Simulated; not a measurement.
Computed results, one entry a study.

```json
{"subject": "Quasi-harmonic thermodynamics of RbBr (Fm-3m)", "lattice_ang": [[0.0, 3.6269, 3.6269], [3.6269, 0.0, 3.6269], [3.6269, 3.6269, 0.0]], "atoms": [["Rb", 0.0, 0.0, 0.0], ["Br", 0.5, 0.5, 0.5]], "method": "DFT RPBE, scalar-relativistic, plane waves, PAW", "program": "unnamed code", "settings_of_one_run": "cutoff 487.2 eV, 8×8×8 k-mesh, fixed occupations, highest temperature 500 K, 4×4×4 q-mesh", "cost": "7 runs, 64 min in all on 2 threads of Arm Neoverse V1, shared host (the runs of this entry)", "notes": "The database entry behind the starting cell differs from later determinations by our own check (about 0.5 % short). The program’s warnings: thermal expansion settings.", "results": {"settings_of_these_figures": "RPBE, 487.2 eV, k 8×8×8, q 4×4×4", "volume_expansion_coefficient_at_298_k": "251.2 1e-6/K", "c_p_at_298_k": "28.36 J/mol-atom/K", "entropy_at_298_k": "61.47 J/mol-atom/K", "isothermal_bulk_modulus_at_298_k": "6.194 GPa", "grueneisen_parameter_at_298_k": "1.912", "volume_at_298_k": "50.61 Å³/atom", "principal_linear_expansion_coefficients_at_298_k": "83.73, 83.73, 83.73 1e-6/K"}}
```

[Logs are printed without paths, hosts, clocks, repeated set-up lines and the standing remarks that a program may print on its own settings, such as how far it seeks lower states.]

[Hosts, paths, dates, database ids (printed as entryN), source tags and the programs' standing remarks are cut or masked in the printed files.]

[A step with changed settings may run another functional than the one named; its input shows which.]
